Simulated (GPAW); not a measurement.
## A GW run on SnO (Romarchite) in GPAW, with inputs changed

Aim: change inputs of a GW run on SnO (Romarchite) and see what moves.

Calculated with GPAW 26.7.0; LDA and many-body steps on it, plane waves.

## (1) The structure

It takes space group P4/nmm (No. 129, tetragonal). The conventional cell has a = 3.799 Å, b = 3.799 Å, c = 4.841 Å, α = 90.00°, β = 90.00°, γ = 90.00°. Nearest to Sn lie 4 O at 2.22 Å. Nearest to O lie 4 Sn at 2.22 Å. Farther neighbours and most contacts between anions are not listed.

Structure file:

```cif
data_structure
_symmetry_space_group_name_H-M 'P 1'
_symmetry_Int_Tables_number 1
_cell_length_a 3.7986
_cell_length_b 3.7986
_cell_length_c 4.8408
_cell_angle_alpha 90.000
_cell_angle_beta 90.000
_cell_angle_gamma 90.000
_cell_volume 69.85
loop_
_atom_site_label
_atom_site_type_symbol
_atom_site_fract_x
_atom_site_fract_y
_atom_site_fract_z
_atom_site_occupancy
Sn1 Sn 0.50000 0.00000 0.23690 1
Sn2 Sn 0.00000 0.50000 0.76310 1
O3 O 0.00000 0.00000 0.00000 1
O4 O 0.50000 0.50000 0.00000 1
```

The cell and positions come from the Crystallography Open Database and are kept as given unless a step says otherwise.

## (2) Base

This step: GPAW 26.7.0; G0W0 on LDA, plane waves, PAW.

Now the one-shot GW correction: screening in the RPA, then the self-energy of the levels asked for.

The input, run.py:

```python
import json
import numpy as np
from gpaw.mpi import world
from gpaw.response.g0w0 import G0W0

gw = G0W0('full.gpw',
    filename='gw',
    kpts=[0, 10],
    bands=(18, 22),
    ecut=65,
    nbands=83,
    integrate_gamma='WS',
    mpa={'npoles': 4, 'wrange': [0, 40], 'varpi': 20.0, 'eta0': 0.01, 'eta_rest': 1.0, 'alpha': 1})
gw.calculate()
res = {mode: {k: v for k, v in r.items() if k != 'sigma_eskwn'}
       for mode, r in gw.all_results.items()}

if world.rank == 0:
    with open('result.json', 'w') as f:
        json.dump(res, f, default=lambda x: x.tolist())
```

Run with:

```
> mpirun -n 4 gpaw python run.py
```

Numbers of over 12 decimals in the logs are rounded to 6 here.

Log:

```text
Using integrator: PointIntegrator
FrequencyGridDescriptor(from 0.000+0.010j to 40.000+20.000j eV, 8 points)
Nonperiodic BCs:  [False False False]
Using integrator: PointIntegrator
FrequencyGridDescriptor(from 0.000+0.010j to 40.000+20.000j eV, 8 points)
Nonperiodic BCs:  [False False False]
  ___  _ _ _
 |   || | | |
 | | || | | |
 |__ ||_____|
 |___|

BZ k-points: Symmetries present (total): 8

  [... matrices ...]
32 k-points: 4 x 4 x 2 Monkhorst-Pack grid + [1/8,1/8,1/4]
12 k-points in the irreducible part of the Brillouin zone
       k-points in crystal coordinates                weights
   0:     0.00000000    0.00000000    0.00000000          1/32
   1:     0.00000000    0.00000000    0.50000000          1/32
   2:     0.25000000    0.00000000    0.00000000          4/32
   3:     0.25000000    0.00000000    0.50000000          4/32
   4:     0.25000000    0.25000000    0.00000000          4/32
   5:     0.25000000    0.25000000    0.50000000          4/32
   6:     0.50000000    0.00000000    0.00000000          2/32
   7:     0.50000000    0.00000000    0.50000000          2/32
   8:     0.50000000    0.25000000    0.00000000          4/32
   9:     0.50000000    0.25000000    0.50000000          4/32
          ...
  11:     0.50000000    0.50000000    0.50000000          1/32

Distributing spins, k-points and bands (1 x 2 x 4) over 4 processes
Number of blocks: 1

Quasi particle states:
k-points (IBZ indices): [0, 10]
Band range: (18, 22)
  [... matrices ...]
Computational parameters:
Plane wave cut-off: 65 eV
Number of bands: 83
Coulomb cutoff: None
Broadening: 0.1 eV

fxc modes: GW
Kernel: RPA
Using multipole approximation:
  Number of poles: 4
  Energy range: Re(E[-1]) = 1.470 Hartree
  Imaginary range: Im(E[-1]) = 0.735 Hartree
  Imaginary shift: Im(E[1]) = 0.037 Hartree
  Imaginary Origin shift: Im(E[0])= 0.000 Hartree
Summing all q:

Calculating screened Coulomb potential
No Coulomb truncation
FrequencyGridDescriptor(from 0.000+0.010j to 40.000+20.000j eV, 8 points)
Removing empty qpoint cache files...

Calculating chi0 body with:
    Ground state adapter containing:
    Number of spins: 1
    Number of kpoints: 32
    Number of irreducible kpoints: 12
    Number of completely occupied states: 20
    Number of partially occupied states: 20
    Occupied states memory: 4.921875 M / cpu

    Linear response parametrization:
    q_c: [0.0, 0.0, 0.0]
    Number of frequency points: 8
    Planewave cutoff: 65.0
    Number of bands: 83
    Number of planewaves: 83
    Broadening (eta): 1e-06
    comm.size: 4
    kncomm.size: 4
    blockcomm.size: 1

    Memory estimate of potentially large arrays:
        chi0_wGG: 0.840942 M / cpu
Integrating chi0 body.

Symmetries of q_c:
    Direct symmetries (Uq -> q): 8
    Indirect symmetries (TUq -> q): 8
In total 16 allowed symmetries.

  [... matrices ...]
12 groups of equivalent kpoints. 62.5% reduction.

Integral kind: response function
Integrating chi0 head and wings.

Symmetries of q_c:
    Direct symmetries (Uq -> q): 8
    Indirect symmetries (TUq -> q): 8
In total 16 allowed symmetries.

  [... matrices ...]
12 groups of equivalent kpoints. 62.5% reduction.

Integral kind: response function wings

Calculating chi0 body with:
    Ground state adapter containing:
    Number of spins: 1
    Number of kpoints: 32
    Number of irreducible kpoints: 12
    Number of completely occupied states: 20
    Number of partially occupied states: 20
    Occupied states memory: 4.921875 M / cpu

    Linear response parametrization:
[... the further q-points ...]

Results:
f:      Occupation numbers
eps:     KS-eigenvalues [eV]
vxc:     KS vxc [eV]
exx:     Exact exchange [eV]
sigma:   Self-energies [eV]
dsigma:  Self-energy derivatives
Z:       Renormalization factors
qp:      QP-energies [eV]

k-point 0 (0): (0.000, 0.000, 0.000)                GW
band       f     eps     vxc     exx   sigma  dsigma       Z      qp
                                                                   GW
  18   1.000   3.244 -20.965 -25.860   5.172  -0.390   0.719   3.443
  19   1.000   6.426 -18.344 -18.856   1.373  -0.297   0.771   7.090
  20   0.000   8.505 -15.388 -10.458  -3.508  -0.256   0.796   9.637
  21   0.000  10.643 -13.523  -8.398  -3.797  -0.271   0.787  11.688

k-point 1 (10): (0.500, 0.500, 0.000)                GW
band       f     eps     vxc     exx   sigma  dsigma       Z      qp
                                                                   GW
  18   1.000   4.583 -15.619 -17.512   2.041  -0.312   0.762   4.696
  19   1.000   4.583 -15.619 -17.512   2.041  -0.312   0.762   4.696
  20   0.000   6.573 -11.698  -8.014  -2.935  -0.259   0.794   7.168
  21   0.000   6.573 -11.698  -8.014  -2.933  -0.259   0.794   7.169
```

Elapsed: 34 s, on 4 MPI ranks of Arm Neoverse V1, shared host; peak memory 1.3 GiB.

This step gave:

```yaml
g0w0_gap_on_the_points_computed: 0.07775 eV
least_direct_g0w0_gap_on_the_computed_points: 2.471 eV
z_at_the_valence_top: 0.7711
z_at_the_conduction_bottom: 0.7941
starting_gap_on_the_mesh: 0.1472 eV
k_of_the_valence_top: 0, 0, 0
k_of_the_conduction_bottom: 0.5, 0.5, 0
```

The gap on the mesh goes from 0.15 eV to 0.08 eV, a correction of −0.07 eV.

## (3) Number of poles

Changes to run.py since step 2:

```diff
@@ -12,3 +12,3 @@
     integrate_gamma='WS',
-    mpa={'npoles': 4, 'wrange': [0, 40], 'varpi': 20.0, 'eta0': 0.01, 'eta_rest': 1.0, 'alpha': 1})
+    mpa={'npoles': 3, 'wrange': [0, 30], 'varpi': 20.0, 'eta0': 0.01, 'eta_rest': 1.0, 'alpha': 1})
 gw.calculate()
```

Run with:

```
> mpirun -n 4 gpaw python run.py
```

Log:

```text
Using integrator: PointIntegrator
FrequencyGridDescriptor(from 0.000+0.010j to 30.000+20.000j eV, 6 points)
Nonperiodic BCs:  [False False False]
Using integrator: PointIntegrator
FrequencyGridDescriptor(from 0.000+0.010j to 30.000+20.000j eV, 6 points)
Nonperiodic BCs:  [False False False]
  ___  _ _ _
 |   || | | |
 | | || | | |
 |__ ||_____|
 |___|

BZ k-points: Symmetries present (total): 8

  [... matrices ...]
32 k-points: 4 x 4 x 2 Monkhorst-Pack grid + [1/8,1/8,1/4]
12 k-points in the irreducible part of the Brillouin zone
       k-points in crystal coordinates                weights
   0:     0.00000000    0.00000000    0.00000000          1/32
   1:     0.00000000    0.00000000    0.50000000          1/32
   2:     0.25000000    0.00000000    0.00000000          4/32
[...]
9:     0.50000000    0.25000000    0.50000000          4/32
          ...
  11:     0.50000000    0.50000000    0.50000000          1/32

Distributing spins, k-points and bands (1 x 2 x 4) over 4 processes
Number of blocks: 1

Quasi particle states:
k-points (IBZ indices): [0, 10]
Band range: (18, 22)
  [... matrices ...]
Computational parameters:
Plane wave cut-off: 65 eV
Number of bands: 83
Coulomb cutoff: None
Broadening: 0.1 eV

fxc modes: GW
Kernel: RPA
Using multipole approximation:
  Number of poles: 3
  Energy range: Re(E[-1]) = 1.102 Hartree
  Imaginary range: Im(E[-1]) = 0.735 Hartree
  Imaginary shift: Im(E[1]) = 0.037 Hartree
  Imaginary Origin shift: Im(E[0])= 0.000 Hartree
Summing all q:

Calculating screened Coulomb potential
No Coulomb truncation
FrequencyGridDescriptor(from 0.000+0.010j to 30.000+20.000j eV, 6 points)
Removing empty qpoint cache files...

Calculating chi0 body with:
    Ground state adapter containing:
    Number of spins: 1
[...]
Number of frequency points: 6
    Planewave cutoff: 65.0
    Number of bands: 83
    Number of planewaves: 83
    Broadening (eta): 1e-06
    comm.size: 4
    kncomm.size: 4
    blockcomm.size: 1

    Memory estimate of potentially large arrays:
        chi0_wGG: 0.630707 M / cpu
Integrating chi0 body.

Symmetries of q_c:
    Direct symmetries (Uq -> q): 8
    Indirect symmetries (TUq -> q): 8
In total 16 allowed symmetries.

  [... matrices ...]
12 groups of equivalent kpoints. 62.5% reduction.

Integral kind: response function
Integrating chi0 head and wings.

Symmetries of q_c:
    Direct symmetries (Uq -> q): 8
    Indirect symmetries (TUq -> q): 8
In total 16 allowed symmetries.

  [... matrices ...]
12 groups of equivalent kpoints. 62.5% reduction.

Integral kind: response function wings

Calculating chi0 body with:
    Ground state adapter containing:
    Number of spins: 1
    Number of kpoints: 32
    Number of irreducible kpoints: 12
    Number of completely occupied states: 20
    Number of partially occupied states: 20
    Occupied states memory: 4.921875 M / cpu

    Linear response parametrization:
[... the further q-points ...]

Results:
f:      Occupation numbers
eps:     KS-eigenvalues [eV]
vxc:     KS vxc [eV]
exx:     Exact exchange [eV]
sigma:   Self-energies [eV]
dsigma:  Self-energy derivatives
Z:       Renormalization factors
qp:      QP-energies [eV]

k-point 0 (0): (0.000, 0.000, 0.000)                GW
band       f     eps     vxc     exx   sigma  dsigma       Z      qp
                                                                   GW
  18   1.000   3.244 -20.965 -25.860   5.283  -0.396   0.717   3.522
  19   1.000   6.426 -18.344 -18.856   1.420  -0.310   0.764   7.119
  20   0.000   8.505 -15.388 -10.458  -3.575  -0.266   0.790   9.576
[...]
k-point 1 (10): (0.500, 0.500, 0.000)                GW
band       f     eps     vxc     exx   sigma  dsigma       Z      qp
                                                                   GW
[...]
20   0.000   6.573 -11.698  -8.014  -3.022  -0.269   0.788   7.095
  21   0.000   6.573 -11.698  -8.014  -3.020  -0.268   0.788   7.096
```

Elapsed: 32 s, on 4 MPI ranks; peak memory 1.2 GiB; 2.1 min of CPU time.

Numbers from this step:

- G0W0 gap on the points computed: -0.02439 eV
- least direct G0W0 gap on the computed points: 2.368 eV
- Z at the valence top: 0.7636
- Z at the conduction bottom: 0.7883
- starting gap on the mesh: 0.1472 eV
- k of the valence top: 0, 0, 0
- k of the conduction bottom: 0.5, 0.5, 0

Against G0W0 in GPAW (4×4×2 mesh, 83 bands, screening to 65 eV, multipole), the gap moves by −0.102 eV.

## (4) The runs together

Times are wall times on 4 MPI ranks of Arm Neoverse V1, shared host, good to a factor of about two.

| run | mesh | bands | screening cutoff (eV) | DFT gap (eV) | gap on the mesh (eV) | direct (eV) | time |
| --- | --- | --- | --- | --- | --- | --- | --- |
| base | 4×4×2 | 83 | 65 | 0.147 | 0.078 | 2.471 | 34 s |
| number of poles | 4×4×2 | 83 | 65 | 0.147 | -0.024 | 2.368 | 32 s |

## (5) What came out

| Item | Value |
| --- | --- |
| base | 0.078 eV |
| number of poles | -0.024 eV |
| known limits | not at the basis limit; no spin-orbit coupling; coarse k mesh |

Number of poles: −0.102 eV against base. Bands and cutoff are finite, so the gap is not at the basis limit. The miss can reach some tenths of an eV and take either sign; the mesh is an error of its own. These stock PAW sets were not made for GW. In the G0W0 runs levels were corrected at 2 k points alone, so a gap called «on the mesh» is the least over those, and an edge elsewhere would be missed. The 4×4×2 mesh is coarse for this cell, which bears on the long-range parts of exchange and screening. The many-body steps are scalar-relativistic: spin-orbit coupling is not in them.

[Paths, hosts, dates, memory and timing lines, banners, echoed tables and standing remarks are left out of the program output.]

[Logs are printed without paths, hosts, clocks, repeated set-up lines and the standing remarks that a program may print on its own settings, such as how far it seeks lower states.]

[Runs of the session that timed out or met a known fault of the program may be left out.]

[Hosts, paths, dates, database ids (printed as entryN), source tags and the programs' standing remarks are cut or masked in the printed files.]
